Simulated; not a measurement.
# Optical response of a layer of HfS2 (model structure)

Wanted: the polarisability per area and the absorbance of a HfS2 (model structure) sheet. The structure is a model built here, which may or may not match a known phase.

Method: DFT, PBE, plane-wave PAW, default files, scalar-relativistic, independent-particle optical response without local fields.

This is a report of a sequence of runs, with most program output left out.

## 1. The starting structure

The cell holds 3 atoms: 1 Hf and 2 S. Its edges and angles: a = 3.549 Å, b = 3.549 Å, c = 29.615 Å, α = 90.0°, β = 90.0°, γ = 60.0°. All Ti replaced by Hf in a single layer of TiS2. Vacuum lies along c. The height across the vacuum is the one that the program set for its solve, not the one typed.

Structure file:

```cif
data_structure
_symmetry_space_group_name_H-M 'P 1'
_symmetry_Int_Tables_number 1
_cell_length_a 3.5495
_cell_length_b 3.5495
_cell_length_c 29.6148
_cell_angle_alpha 90.000
_cell_angle_beta 90.000
_cell_angle_gamma 59.997
_cell_volume 323.11
loop_
_atom_site_label
_atom_site_type_symbol
_atom_site_fract_x
_atom_site_fract_y
_atom_site_fract_z
_atom_site_occupancy
Hf1 Hf 0.00000 0.00000 0.31755 1
S2 S 0.33278 0.33279 0.36658 1
S3 S 0.66604 0.66604 0.26841 1
```

## 2. Relaxation

The structure was built or cut out here, so it is relaxed before any spectrum is computed.

This step: DFT, PBE, plane-wave PAW, default files, scalar-relativistic, relaxation.

input.yaml

```yaml
crystal:
  lattice:
    - [3.54945476, 0.0, 0.0]
    - [1.77486281, 3.07383979, 0.0]
    - [0.0, 0.0, 18.80506101]
  atoms:
    - { symbol: Hf, position: [0.0, 0.0, 0.50008804] }
    - { symbol: S, position: [0.33278501, 0.33278501, 0.57730387] }
    - { symbol: S, position: [0.66604039, 0.66604039, 0.42269613] }
  periodic: [true, true, false]
kpoints:
  mp_grid: { grid: [7, 7, 1] }
scf:
  occupations: { method: fermi_dirac, width: 0.05 }
hamiltonian:
  xc: pbe
  pseudopotentials: { kind: paw }
output:
  forces: true
  stress: true
relax:
  f_tol: 0.02
  max_steps: 50
  cell: {}
```

Launch:

```bash
dft run input.yaml --threads 4 --pin off --max-ram 8192MiB --backend cpu --events-out ev --progress --plain --runs-dir out
```

It took 5.9 s on 4 threads of AMD EPYC 9R45, shared host; peak memory 0.67 GiB; 21 s of CPU time.

With the open boundary the program solves in a cell lengthened to 29.6 Å along the normal; volumes below are of that cell.

Step by step:

```csv
step,energy less that of the first step (eV),largest force component (eV/Å),volume (Å³)
1,0.0000,0.5073,323.11
2,-0.0725,0.2185,341.36
3,-0.0741,0.1222,345.08
4,-0.0766,0.0079,342.40
5*,-0.0772,0.0075,342.40
```

Relaxation steps marked * repeat the geometry before them on a plane-wave basis chosen anew for their cell, so energy and pressure can jump there.

The run keeps the 2 symmetry operations that it works with, so distortions that break them were not tested.

```csv
cell as run,before,after,change
a (Å),3.549,3.654,+2.9 %
b (Å),3.549,3.654,+2.9 %
```

The relaxed structure:

```xyz
3
Lattice="3.6538 -0.0001 0.0000 1.8270 3.1643 0.0000 0.0000 0.0000 29.6148" Properties=species:S:1:pos:R:3
Hf   -0.0018   -0.0011    9.4031
S     1.8246    1.0534   10.8475
S     3.6516    2.1081    7.9586
```

The relaxation ends with a largest force component of 0.0075 eV/Å.

## 3. Ground state and bands

The self-consistent density comes first; it also tells whether there is a gap, which decides the occupations and the need for a Drude term.

This step: DFT, PBE, plane-wave PAW, default files, scalar-relativistic, ground state.

The cell differs from the one that the last finished run ended in (c 29.615 → 17.890 Å).

input.yaml

```yaml
crystal:
  lattice:
    - [3.6538336442, -8.07359e-05, 0.0]
    - [1.8269863171, 3.1642726341, 0.0]
    - [0.0, 0.0, 17.89]
  atoms:
    - { symbol: Hf, position: [-0.000334013, -0.000334013, 0.500000718] }
    - { symbol: S, position: [0.332912296, 0.332912296, 0.5807413478] }
    - { symbol: S, position: [0.666247117, 0.666247117, 0.4192586522] }
kpoints:
  mp_grid: { grid: [7, 7, 1] }
  band_path:
    path:
      - [0.0, 0.0, 0.0]
      - [0.0, -0.5, 0.0]
      - [0.33333333, -0.33333333, 0.0]
      - [0.0, 0.0, 0.0]
    npoints: 20
scf:
  occupations: { method: fermi_dirac, width: 0.05 }
  n_extra_bands: 7
hamiltonian:
  xc: pbe
  pseudopotentials: { kind: paw }
output:
  forces: true
  stress: true
  populations: true
  write_bands: true
  write_density: true
  write_potential: true
  elf: true
  volumetric_format: npy
```

Elapsed: 1.9 s, on 4 threads; peak memory 0.63 GiB.

This step gave:

```
free energy                  : -17530.2016 eV
Fermi energy                 : -0.7992 eV
gap by band count            : 1.346 eV
electrons                    : 38
symmetry operations          : 2
gap on the path              : 1.314 eV
least direct gap on the path : 2.071 eV
```

There is a gap, 1.31 eV on the path, so no carriers' term is needed. The cell is left with forces up to 0.01 eV/Å after its relaxation.

Electronic bands along the path, in eV, zero at the Fermi level; v1 is the highest filled band, c1 the lowest empty one:

```csv
point,v4,v3,v2,v1,c1,c2,c3,c4
Γ,-3.25,-1.47,-0.65,-0.65,1.43,1.43,2.18,4.66
halfway,-3.00,-2.98,-1.53,-1.14,1.06,2.68,3.04,4.38
M,-3.02,-2.87,-1.88,-1.70,0.67,3.43,3.48,5.58
halfway,-3.00,-2.82,-2.49,-1.97,1.48,3.18,3.27,4.97
K,-4.01,-2.45,-2.45,-2.38,2.13,2.98,2.98,5.26
halfway,-3.30,-2.74,-2.17,-1.18,1.78,2.03,3.45,4.38
Γ,-3.25,-1.47,-0.65,-0.65,1.43,1.43,2.18,4.66
```

Electrostatic potential energy in the ca plane at fractional y = 0.333, with atoms of S within 0.2 Å of it. With pseudopotentials it is smooth inside the atoms' cores, unlike the true potential.

Ten even steps from '0' (-20 eV) to '9' (5 eV), each cell a mean:
```
99999999999999999876543478999999999999999999
99999999999999999766533468999999999999999999
99999999999999999877655677899999999999999999
99999999999999999998877631258999999999999999
99999999999999999999888500017999999999999999
99999999999999999999888400007999999999999999
99999999999999999998877620048999999999999999
99999999999999999987765666789999999999999999
```
Atoms in or near the plane, at fractional coordinates: S at (0.58, 0.33).

Valence density in the ca plane at fractional y = 0.333, with atoms of S within 0.2 Å of it. It is the smooth field of the valence electrons, not physical close to the nuclei.

Values in units of 1e-1 e/Å³, 5 rows by 16 columns, each cell a mean:
```
0.0 0.0 0.0 0.0 0.0 0.4 3.3 4.4 2.8 1.0 0.2 0.0 0.0 0.0 0.0 0.0
0.0 0.0 0.0 0.0 0.0 0.3 2.2 2.8 2.7 2.7 0.5 0.0 0.0 0.0 0.0 0.0
0.0 0.0 0.0 0.0 0.0 0.1 0.6 1.0 5.1 9.0 2.1 0.0 0.0 0.0 0.0 0.0
0.0 0.0 0.0 0.0 0.0 0.1 0.3 0.8 5.9 8.4 2.8 0.1 0.0 0.0 0.0 0.0
0.0 0.0 0.0 0.0 0.0 0.2 1.3 1.8 3.4 5.6 0.9 0.0 0.0 0.0 0.0 0.0
```
Atoms in or near the plane, at fractional coordinates: S at (0.58, 0.33).

## 4. Spectrum

With the density converged, the vertical transitions are summed over the zone.

This step: DFT, PBE, plane-wave PAW, default files, scalar-relativistic, independent-particle optical response without local fields.

input.yaml, the sections that differ from step 3:

```yaml
kpoints:
  mp_grid: { grid: [7, 7, 1] }
scf:
  occupations: { method: fixed }
output:
  optics:
    e_range: [0, 15]
    de: 0.05
    sigma: 0.1
    nscf_kmesh: { grid: [18, 18, 1] }
    bands: { spectra_wanted_up_to: 15 }
# crystal, hamiltonian: as in step 3
```

Wall time 25 s (4 threads); peak memory 1.9 GiB.

Read-outs, printed or worked out from the files:

```
static polarisability along x                         : 4.484 Å
onset (0.5 % absorbance, or the direct gap if higher) : 2.071 eV
strongest absorbance peak                             : 2.571 eV
peak absorbance                                       : 20.71 %
least direct gap on the mesh                          : 2.071 eV
bands summed                                          : 60
spectra valid up to                                   : 20.51 eV
program's estimate of the k-sum error in Im epsilon   : 0.12 %
electrons in the f-sum                                : 21.19
```

The absorbance of the free sheet, E ∥ x or y has structure finer than the step of the table below, so its rows give means over 0.5 eV, whole bins alone (the curve runs from 0 to 15 eV). Peaks (eV: height): 2.55: 20.6, 4.60: 7.08, 5.35: 18.2, 6.35: 18.4, 8.80: 12.0, 9.80: 11.6, 13.35: 9.44.

The absorbance of the free sheet, E ∥ x or y by photon energy; means over each step:

```csv
photon energy (eV),"absorbance of the free sheet, E ∥ x or y (%)"
1.5,0
2.0,1.65
2.5,15.3
3.0,8.56
3.5,3.89
4.0,3.14
4.5,5.31
5.0,6.58
5.5,15.5
6.0,14.8
6.5,15.1
7.0,14.3
7.5,10.3
8.0,9.78
8.5,9.32
9.0,10.4
9.5,9.46
10.0,10.8
10.5,7.29
11.0,6.41
11.5,5.86
12.0,7.25
12.5,7.03
13.0,7.24
13.5,7.88
14.0,7.11
14.5,5.26
```

The Im polarisability per area, E ∥ x or y has structure finer than the step of the table below, so its rows give means over 0.5 eV, whole bins alone (the curve runs from 0 to 15 eV). Peaks (eV: height): 2.55: 16.3, 5.35: 6.64.

Table of Im polarisability per area, E ∥ x or y by photon energy; means over each step:

```csv
photon energy (eV),"Im polarisability per area, E ∥ x or y (Å)"
1.5,0
2.0,1.26
2.5,11.6
3.0,5.04
3.5,1.84
4.0,1.27
4.5,1.96
5.0,2.24
5.5,5.34
6.0,4.59
6.5,4.36
7.0,3.78
7.5,2.44
8.0,2.14
8.5,1.90
9.0,2.04
9.5,1.73
10.0,1.90
10.5,1.18
11.0,0.982
11.5,0.852
12.0,1.03
12.5,0.955
13.0,0.945
13.5,1.00
14.0,0.861
14.5,0.604
```

The Re polarisability per area, E ∥ x or y by photon energy:

photon energy (eV), Re polarisability per area, E ∥ x or y (Å) and a bar from the least value:
```
      0.0        4.5 #################
      0.5        4.6 ##################
      1.0        5.0 ##################
      1.5        5.8 #####################
      2.0        9.4 ##############################
      2.5        8.3 ###########################
      3.0       -2.2 
      3.5       -0.2 #####
      4.0        1.5 ##########
      4.5        2.8 #############
      5.0        4.0 ################
      5.5        0.9 ########
      6.0        1.3 #########
      6.5       -1.4 ##
      7.0       -1.0 ###
      7.5       -1.6 ##
      8.0       -1.1 ###
      8.5       -0.6 ####
      9.0       -1.0 ###
      9.5       -0.7 ####
     10.0       -1.2 ###
     10.5       -1.3 ##
     11.0       -1.0 ###
     11.5       -0.7 ####
     12.0       -0.7 ####
     12.5       -0.9 ###
     13.0       -0.6 ####
     13.5       -1.0 ###
     14.0       -0.9 ###
     14.5       -0.9 ###
     15.0       -0.8 ####
```

## 5. Static response with local fields

A static field by perturbation theory: the induced potential is included, and the Born charges come with it.

This step: DFT, PBE, plane-wave PAW, default files, scalar-relativistic, static field response by perturbation theory with local fields.

input.yaml, the sections that differ from step 4:

```yaml
crystal:
  lattice:
    - [3.6538336442, -8.07359e-05, 0.0]
    - [1.8269863171, 3.1642726341, 0.0]
    - [0.0, 0.0, 17.89]
  atoms:
    - { symbol: Hf, position: [-0.000334013, -0.000334013, 0.500000718] }
    - { symbol: S, position: [0.332912296, 0.332912296, 0.5807413478] }
    - { symbol: S, position: [0.666247117, 0.666247117, 0.4192586522] }
  periodic: [true, true, false]
dielectric: {}
# kpoints, scf, hamiltonian: as in step 4
# output: removed
```

Run time: 21 s. Hardware: 4 threads; peak memory 1.4 GiB; 78 s of CPU time.

Read-outs, printed or worked out from the files:

* static polarisability along x: 4.161 Å

Polarisability per area with local fields (Å):

```
4.16 0.00 0.00
0.00 4.16 0.00
0.00 0.00 0.37
```

Diagonal elements. Born, by row:

```csv
atom,Z*xx (e),Z*yy (e),Z*zz (e)
Hf1,6.702,6.709,0.417
S2,-3.352,-3.354,-0.209
S3,-3.35,-3.355,-0.209
```

The principal values of the polarisability per area with local fields are 0.37, 4.16 and 4.17 Å.

## 6. What came out

```
gap on the path                                                   : 1.31 eV
least direct gap on the path                                      : 2.07 eV
static polarisability along x                                     : 4.48 Å
onset (0.5 % absorbance, or the direct gap if higher)             : 2.07 eV
strongest absorbance peak                                         : 2.57 eV
peak absorbance                                                   : 20.7 %
static polarisability along x (static response with local fields) : 4.16 Å
```

In words: At this level (PBE, independent particles) the HfS2 sheet has a static in-plane polarisability of 4.48 Å (4.16 Å with local fields) and absorbs 5.9 % of green light at normal incidence. The gap is indirect (1.31 eV), so absorption without phonons can begin only at the direct gap of 2.07 eV. Lines 0.1 eV wide carry a tail of absorption under the direct gap, past the threshold already at 1.99 eV. In the base run the highest peak of the absorbance is 20.7 % of normally incident light, at 2.57 eV (E ∥ x, up to 15 eV). With local fields and the functional's kernel the static response is 4.16 against 4.48 for independent particles (-7 %). In the base spectrum excitons and phonon-assisted transitions are missing, and so are local fields; PBE gaps are as a rule too small, which pulls the onset down and the polarisability up. In the base run ε includes the program's bounded estimate of what the bands above those summed add. Spin-orbit coupling is left out although heavy atoms are present. In the base run the cell is 17.9 Å high, and the in-plane polarisability is (ε − 1) times that height over 4π; a run in another cell uses its own height.

[Logs are printed without paths, hosts, clocks, repeated set-up lines and the standing remarks that a program may print on its own settings, such as how far it seeks lower states.]

[Hosts, paths, dates, database ids (printed as entryN), source tags and the programs' standing remarks are cut or masked in the printed files.]
